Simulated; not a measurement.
# The antisite Cd_S in CdS (F-43m) at charge +2

One charge state (+2) of a antisite in CdS (F-43m), run in a cell of 54 host atoms with 1 S taken out and 1 Cd put in.

Program: an electronic-structure code. Level of theory: plane-wave PAW DFT, r2SCAN; relaxation and single points of a defect supercell at fixed charge in a uniform background. Results are calculated unless marked as measured.

### Step 1. Starting point

The cell holds 54 atoms: 28 Cd and 26 S. Its edges and angles: a = 12.471 Å, b = 12.471 Å, c = 12.471 Å, α = 60.0°, β = 60.0°, γ = 60.0°. It derives from CdS (space group F-43m). Nearest the centre at fractional (0.250, 0.583, 0.583): Cd10 at 0.00 Å, Cd35 at 2.55 Å, Cd17 at 2.55 Å, Cd29 at 2.55 Å, Cd33 at 2.55 Å, S12 at 4.16 Å, S16 at 4.16 Å, S26 at 4.16 Å. The cell carries charge +2.

Known beforehand: the electronic dielectric constant, 6.49, and the static one, 10.34, computed on the host (DFPT, PBEsol, on the r2SCAN cell), and a cell off the functional's own equilibrium shifts the ionic part.

The cell's shortest repeat is 12.5 Å.

### Step 2. Geometry, r2SCAN

Random displacements of about 0.05 Å break the site symmetry at the start, so that the relaxation can reach a distorted minimum if there is one. Forces are taken at one point at (¼, ¼, ¼). The cell holds 2 electrons fewer than the neutral one, with a uniform background that keeps it neutral on the whole.

The input, qp2.relax/input.yaml:

```yaml
crystal:
  lattice:
    - [0.0, 8.81802968, 8.81802968]
    - [8.81802968, 0.0, 8.81802968]
    - [8.81802968, 8.81802968, 0.0]
  atoms:
    - { symbol: Cd, position: [0.0, 0.0, 0.0] }
    - { symbol: S, position: [0.25, 0.25, 0.25] }
    - { symbol: Cd, position: [0.0, 0.0, 0.33333333] }
    - { symbol: S, position: [0.25, 0.25, 0.58333333] }
    - { symbol: Cd, position: [0.0, 0.0, 0.66666667] }
    - { symbol: S, position: [0.25, 0.25, 0.91666667] }
    - { symbol: Cd, position: [0.0, 0.33333333, 0.0] }
    - { symbol: S, position: [0.25, 0.58333333, 0.25] }
    - { symbol: Cd, position: [0.0, 0.33333333, 0.33333333] }
    - { symbol: Cd, position: [0.25, 0.58333333, 0.58333333] }
    - { symbol: Cd, position: [0.0, 0.33333333, 0.66666667] }
    - { symbol: S, position: [0.25, 0.58333333, 0.91666667] }
    - { symbol: Cd, position: [0.0, 0.66666667, 0.0] }
    - { symbol: S, position: [0.25, 0.91666667, 0.25] }
    - { symbol: Cd, position: [0.0, 0.66666667, 0.33333333] }
    - { symbol: S, position: [0.25, 0.91666667, 0.58333333] }
    - { symbol: Cd, position: [0.0, 0.66666667, 0.66666667] }
    - { symbol: S, position: [0.25, 0.91666667, 0.91666667] }
    - { symbol: Cd, position: [0.33333333, 0.0, 0.0] }
    - { symbol: S, position: [0.58333333, 0.25, 0.25] }
    - { symbol: Cd, position: [0.33333333, 0.0, 0.33333333] }
    - { symbol: S, position: [0.58333333, 0.25, 0.58333333] }
    - { symbol: Cd, position: [0.33333333, 0.0, 0.66666667] }
    - { symbol: S, position: [0.58333333, 0.25, 0.91666667] }
    - { symbol: Cd, position: [0.33333333, 0.33333333, 0.0] }
    - { symbol: S, position: [0.58333333, 0.58333333, 0.25] }
    - { symbol: Cd, position: [0.33333333, 0.33333333, 0.33333333] }
    - { symbol: S, position: [0.58333333, 0.58333333, 0.58333333] }
    - { symbol: Cd, position: [0.33333333, 0.33333333, 0.66666667] }
    - { symbol: S, position: [0.58333333, 0.58333333, 0.91666667] }
    - { symbol: Cd, position: [0.33333333, 0.66666667, 0.0] }
    - { symbol: S, position: [0.58333333, 0.91666667, 0.25] }
    - { symbol: Cd, position: [0.33333333, 0.66666667, 0.33333333] }
    - { symbol: S, position: [0.58333333, 0.91666667, 0.58333333] }
    - { symbol: Cd, position: [0.33333333, 0.66666667, 0.66666667] }
    - { symbol: S, position: [0.58333333, 0.91666667, 0.91666667] }
    - { symbol: Cd, position: [0.66666667, 0.0, 0.0] }
    - { symbol: S, position: [0.91666667, 0.25, 0.25] }
    - { symbol: Cd, position: [0.66666667, 0.0, 0.33333333] }
    - { symbol: S, position: [0.91666667, 0.25, 0.58333333] }
    - { symbol: Cd, position: [0.66666667, 0.0, 0.66666667] }
    - { symbol: S, position: [0.91666667, 0.25, 0.91666667] }
    - { symbol: Cd, position: [0.66666667, 0.33333333, 0.0] }
    - { symbol: S, position: [0.91666667, 0.58333333, 0.25] }
    - { symbol: Cd, position: [0.66666667, 0.33333333, 0.33333333] }
    - { symbol: S, position: [0.91666667, 0.58333333, 0.58333333] }
    - { symbol: Cd, position: [0.66666667, 0.33333333, 0.66666667] }
    - { symbol: S, position: [0.91666667, 0.58333333, 0.91666667] }
    - { symbol: Cd, position: [0.66666667, 0.66666667, 0.0] }
    - { symbol: S, position: [0.91666667, 0.91666667, 0.25] }
    - { symbol: Cd, position: [0.66666667, 0.66666667, 0.33333333] }
    - { symbol: S, position: [0.91666667, 0.91666667, 0.58333333] }
    - { symbol: Cd, position: [0.66666667, 0.66666667, 0.66666667] }
    - { symbol: S, position: [0.91666667, 0.91666667, 0.91666667] }
  host:
    repeats: [3, 3, 3]
    atoms:
      - { symbol: Cd, position: [0.0, 0.0, 0.0] }
      - { symbol: S, position: [0.75, 0.75, 0.75] }
total_charge: 2
basis:
  ecutwfc: 500
  xc_grid: 2
hamiltonian:
  xc: r2scan
  pseudopotentials: { kind: paw, paw: { folder: soft_1 } }
kpoints:
  mp_grid: { grid: [1, 1, 1], shift: [0.25, 0.25, 0.25] }
scf:
  occupations: { method: fixed }
  max_iter: 60
output:
  forces: true
  charged_corrections:
    epsilon: 6.49
    static_epsilon: 10.34
    defect_position: [0.25, 0.583333, 0.583333]
relax:
  f_tol: 0.02
  max_steps: 80
  random_displacement: { amplitude: 0.05, seed: 1307 }
checkpoint:
  write: "../qp2.relax.run"
  compress: false
  write_wavefunctions: true
  write_every: 100000
```

Launch:

```console
> dft run input.yaml --threads 32 --pin off --max-ram 56524MiB --backend cuda --events-out ev --progress --plain --runs-dir out --max-vram 78GiB
```

Output:

```text
Engine: dft, aarch64-unknown-linux-gnu
[...]
Pseudopotential: Cd, paw, valence charge 20, recommended cutoff 500 eV (meta_gga), soft_1/Cd.paw
Pseudopotential: S, paw, valence charge 6, recommended cutoff 500 eV (meta_gga), soft_1/S.paw
Functional definition: r2SCAN
[...]
Crystal: 54 atoms, lattice volume = 1371.338 Å³
Basis set: ecut = 500 eV, 34717 PW (Γ), exchange–correlation on 192×192×192 points (8 copies of the dense FFT grid, shifted against one another)
Bands: 429, of which v1, the nominal top of the filled ones, is band 357 counted from 1 (356 counted from 0)
[...]
k-points: 1
[...]
Functional: x = r2scan, c = r2scan; τ floored in thin density (d = 2e-4 eV/Å³)
[...]
SCF 1 converged in 8 iterations: F = -255114.176047 eV  dr2 = 1.35e-6
[...]
relax step   1: F+E_penalty+E_count = -255114.17604714 eV  Δ(F+E_penalty+E_count) = +0.000e0 eV  max|allowed force component| = 1.840e0 eV/Å  Δτ_max = 0.0000 Å  (8 SCF iters, dr2 threshold 1.00e-5 eV, [...]
[...]
SCF iter   2: F=—  HF=-255115.774592 eV  |F-HF|=—  |Δ(HF+E_count)|=    3.42e0  Δρ=2.62e-3  dr2=4.37e-2  dr2_τ=1.62e-2  ethr=1.34e-4  ⟨swp⟩=5.0  Hψ=941  notcnv=0  defer=70
[...]
SCF iter   6: F=-255115.798972 eV  HF=-255115.798974 eV  |F-HF|=1.93e-6  |Δ(HF+E_count)|=   2.06e-5  Δρ=3.79e-5  dr2=2.26e-5  dr2_τ=5.63e-7  ethr=1.40e-8  ⟨swp⟩=3.0  Hψ=1692  notcnv=0
[...]
relax step   7: F+E_penalty+E_count = -255116.37033634 eV  Δ(F+E_penalty+E_count) = -4.600e-4 eV  max|allowed force component| = 1.735e-2 eV/Å  Δτ_max = 0.0087 Å  (6 SCF iters, accepted)
[...]
SCF 8 converged in 2 iterations: F = -255116.370336 eV  dr2 = 1.72e-8
[...]
SCF converged after 2 iterations
[...]
--- Relaxed structure (7 steps of the walk, 7 accepted, 0 SCFs on fresh bases) ---
[...]
```

The job ended after 7.5 s (1 × NVIDIA GB200 with 32 threads of Arm Neoverse V2, shared host; peak memory 2.1 GiB; 23 s of CPU time).

Step by step:

```tsv
step	energy less that of the first step (eV)	largest force component (eV/Å)
1	0.0000	1.8395
2	-1.6229	0.6856
3	-2.1337	0.1995
4	-2.1912	0.0446
5	-2.1928	0.0274
6	-2.1938	0.0272
7	-2.1943	0.0173
```

The atoms that moved most (Å, from the sites as typed, ahead of the random displacement, the mean shift of all atoms taken out):

```tsv
atom	dx	dy	dz	length
Cd35	0.299	0.299	0.299	0.518
Cd17	0.265	-0.276	-0.276	0.472
Cd33	-0.276	-0.276	0.265	0.471
Cd29	-0.274	0.264	-0.274	0.469
Cd7	-0.011	-0.011	-0.057	0.059
Cd11	0.004	0.003	-0.059	0.059
Cd45	-0.057	-0.009	-0.013	0.059
Cd3	-0.010	-0.056	-0.013	0.059
```

The largest force component ends at 0.0173 eV/Å, within the tolerance of 0.02 eV/Å. The energy fell by 2.19 eV, counted from the randomly displaced start.

Neighbours of Cd10 at the end:

```tsv
atom	distance (Å)
Cd29	3.012
Cd33	3.014
Cd17	3.016
Cd35	3.071
S22	4.170
S4	4.171
S6	4.171
S8	4.171
S26	4.172
S46	4.172
S52	4.172
S48	4.172
S14	4.173
S28	4.185
S12	4.186
S16	4.186
```

### Step 3. Single point on the relaxed structure

Defect states can disperse in a cell of this size, so the energy is taken again at a 2×2×2 shifted mesh, on the relaxed structure. This run also reports how far each state near the gap is spread.

The sampling is now a 2×2×2 shifted mesh.

The input, qp2.point/input.yaml:

```yaml
crystal:
  checkpoint: "../qp2.relax.run"
  host: checkpoint
total_charge: 2
basis:
  ecutwfc: 500
  xc_grid: 2
hamiltonian:
  xc: r2scan
  pseudopotentials: { kind: paw, paw: { folder: soft_1 } }
kpoints:
  mp_grid: { grid: [2, 2, 2], shift: [0.5, 0.5, 0.5] }
scf:
  occupations: { method: fermi_dirac, width: 0.01 }
  max_iter: 60
output:
  forces: true
  eigenvalues: true
  charged_corrections:
    epsilon: 6.49
    static_epsilon: 10.34
    defect_position: [0.25, 0.583333, 0.583333]
  eigenstates: { localisation: true }
  populations: true
checkpoint:
  read: "../qp2.relax.run"
  write: "../qp2.point.run"
  compress: false
  write_wavefunctions: false
  write_every: 100000
```

Output:

```text
crystal.checkpoint: the structure is that of <dir>, a `relax` run, at its step 7: its result, under r2scan at a charge of 2 e; 54 atoms read, 0 with a starting moment; crystal.structure_sha256 for thi [...]
[...]
Crystal: 54 atoms, lattice volume = 1371.338 Å³
Basis set: ecut = 500 eV, 34717 PW (Γ), exchange–correlation on 192×192×192 points (8 copies of the dense FFT grid, shifted against one another)
Bands: 429, of which v1, the nominal top of the filled ones, is band 357 counted from 1 (356 counted from 0)
[...]
SCF iter   2: F=—  HF=-255117.736991 eV  |F-HF|=—  |Δ(HF+E_count)|=   1.55e-2  Δρ=7.60e-4  dr2=1.00e-2  dr2_τ=2.26e-4  ethr=6.43e-6  ⟨swp⟩=2.0  Hψ=2119  notcnv=0  defer=269
[...]
SCF iter   6: F=—  HF=-255117.756066 eV  |F-HF|=—  |Δ(HF+E_count)|=   7.21e-7  Δρ=7.77e-6  dr2=7.37e-7  dr2_τ=4.86e-8  ethr=5.72e-10  ⟨swp⟩=2.0  Hψ=2871  notcnv=0  defer=269
SCF iter   7: F=-255117.756066 eV  HF=-255117.756066 eV  |F-HF|=8.61e-9  |Δ(HF+E_count)|=   1.21e-7  Δρ=1.57e-6  dr2=5.65e-8  dr2_τ=2.05e-9  ethr=1.40e-11  ⟨swp⟩=14.5  Hψ=11604  notcnv=0
SCF 1 converged in 7 iterations: F = -255117.756066 eV  dr2 = 5.65e-8
[...]
SCF converged after 7 iterations
[...]
--- Löwdin populations: 54 sites ---
[...]
spilling = 0.006912 (of n_electrons = 714.000000)
[...]
```

Elapsed: 4.9 s, on 1 × NVIDIA GB200 with 32 threads; peak memory 3 GiB.

Under r2SCAN at a 2×2×2 shifted mesh the largest force component on this structure is 0.07 eV/Å.

States next to the filling edge at the first k-point, on the run's own zero (eigenstates.tsv). The participation number counts the atoms that a state is spread over, of 54; bands count from 0.

```tsv
spin	band	energy (eV)	occupation	participation	largest share on	share
both	351	5.908	2.00	30.3	S42	0.06
both	352	6.027	2.00	38.5	S38	0.05
both	353	6.061	2.00	35.9	S32	0.05
both	354	6.064	2.00	35.8	S24	0.04
both	355	6.401	2.00	31.2	S24	0.05
both	356	6.402	2.00	31.1	S32	0.05
both	357	8.455	0.00	38.3	Cd10	0.08
both	358	8.916	0.00	12.2	Cd10	0.21
both	359	8.984	0.00	6.9	Cd10	0.30
both	360	8.986	0.00	6.9	Cd10	0.30
both	361	9.805	0.00	47.7	Cd35	0.04
```

Under r2SCAN at the first k-point of a 2×2×2 shifted mesh, the highest filled state is spread over 31 of 54 atoms, and the lowest empty one, 2.05 eV above it, is spread over 38 of 54 atoms.

From the caveats of place-levels on the r2SCAN run of this state at a 2×2×2 shifted mesh, each cut to its opening words:

- charge +2: it parts from the run at its places by a charge that spreads by about 2.2 Å along one vector (1.8 Å or more is wide), by its potential at epsilon 6.49, taken [...]
- charge +2: its alignment with the host at atomic sites is doubtful: the mean over the far sites moves by -0.1220 eV from their farther parts to their nearer, more than [...]

### Step 4. What came out

| Item | Value |
| --- | --- |
| charge | +2 |
| total moment | none, the run has no spin polarisation |
| energy gained in the first finished relaxation of this state as set up | 2.19 eV, from the randomly displaced start |
| largest displacement from the ideal sites | 0.52 Å |
| neighbours of Cd10 | Cd 3.01, Cd 3.01, Cd 3.02, Cd 3.07, S 4.17, S 4.17, S 4.17, S 4.17, S 4.17, S 4.17, S 4.17, S 4.17, S 4.17, S 4.19 Å |
| move of Cd10 off its site | 0.01 Å |
| highest filled state at the first k-point | spread over 31 of 54 atoms |
| lowest empty state at the first k-point | 2.05 eV above it, spread over 38 of 54 atoms |

At charge +2 the cell relaxes by 2.19 eV from its start (a figure that depends in part on that start) in its first finished relaxation; after the last one (r2SCAN) atoms stand up to 0.52 Å from the ideal sites; at the first k-point the highest filled state is spread over 31 of 54 atoms and the lowest empty one lies 2.05 eV above it. place-levels (r2SCAN) holds charge +2 at 0 μB, and puts (+2/+1) at 1.49 eV above the valence top, with a gap of 1.54 eV. The energy fell by 2.194 eV from the randomly displaced start; against the sites as typed, Cd35 ends farthest off, by 0.52 Å, once the mean shift is taken out. Against a neutral run at the same places, place-levels reads the difference in charge as wide (2.21 Å where it is widest against the cell, wide from 1.76 Å); the carrier so read can be that of either run. What this leaves open: r2SCAN makes the gap too small and tends to spread out bound carriers; spin–orbit coupling, which can matter with heavy atoms, is left out.

[Logs are printed without paths, hosts, clocks, repeated set-up lines and the standing remarks that a program may print on its own settings, such as how far it seeks lower states.]

[Hosts, paths, dates, database ids (printed as entryN), source tags and the programs' standing remarks are cut or masked in the printed files.]

[A defect's name tells the site on which it was built; relaxed atoms can leave that site.]

[For some hosts the program warned that the k-mesh of the response run may be too coarse for force constants and the static dielectric constant; such warnings are not shown here.]
